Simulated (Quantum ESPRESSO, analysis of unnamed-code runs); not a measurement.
## Migration in Li2ZnCl4 (Fd-3m): V_Cl hop (3.6 Å), charge +1 (Quantum ESPRESSO)

The cell holds 55 atoms: 16 Li, 8 Zn and 31 Cl. Cell: a = 10.231 Å, b = 10.231 Å, c = 10.231 Å, α = 90.0°, β = 90.0°, γ = 90.0°. It derives from Li2ZnCl4 (space group Fd-3m). Nearest the centre at fractional (0.253, 0.625, 0.497): Cl45 at 1.74 Å, Li6 at 2.05 Å, Zn22 at 2.83 Å, Cl32 at 3.00 Å, Cl29 at 3.04 Å, Cl49 at 3.13 Å, Li1 at 3.18 Å, Cl40 at 3.24 Å. The cell carries charge +1.

| Quantity | Value |
| --- | --- |
| method | Quantum ESPRESSO plane-wave DFT, PBEsol, GBRV 1.5 PBEsol potentials; relaxation of all atoms of a defect supercell at fixed charge in a uniform background (and 1 further level or step) |
| program | Quantum ESPRESSO 7.5 |
| settings of one run | cutoff 544.228 eV, 216 bands, valence Cl: 7.0, Li: 3.0, Zn: 20.0 e, potential kinds Cl: us, Li: us, Zn: us, k points zone centre |
| cost | 3 runs, 2.2 h in all on 4 MPI ranks of Arm Neoverse V1, shared host (the runs of this entry) |
| notes | The cell carries charge +1 in a uniform background. The program’s warnings: negative rho. |
| barrier forward | 0.60 eV (in doubt, see below) |
| barrier backward | 0.60 eV |
| end less start | 0.00 eV |
| hop length | 3.47 Å |
| band iterations, as the log counts them | 20 |

The top of the band lies 0.60 eV above the start and 0.60 eV above the end, which are alike in energy and neighbours. In at least one step between neighbouring images a covalent bond changes partner or an atom goes far. The images sample such a step coarsely, so the top may lie higher.

[Hosts, paths, dates, database ids (printed as entryN), source tags and the programs' standing remarks are cut or masked in the printed files.]
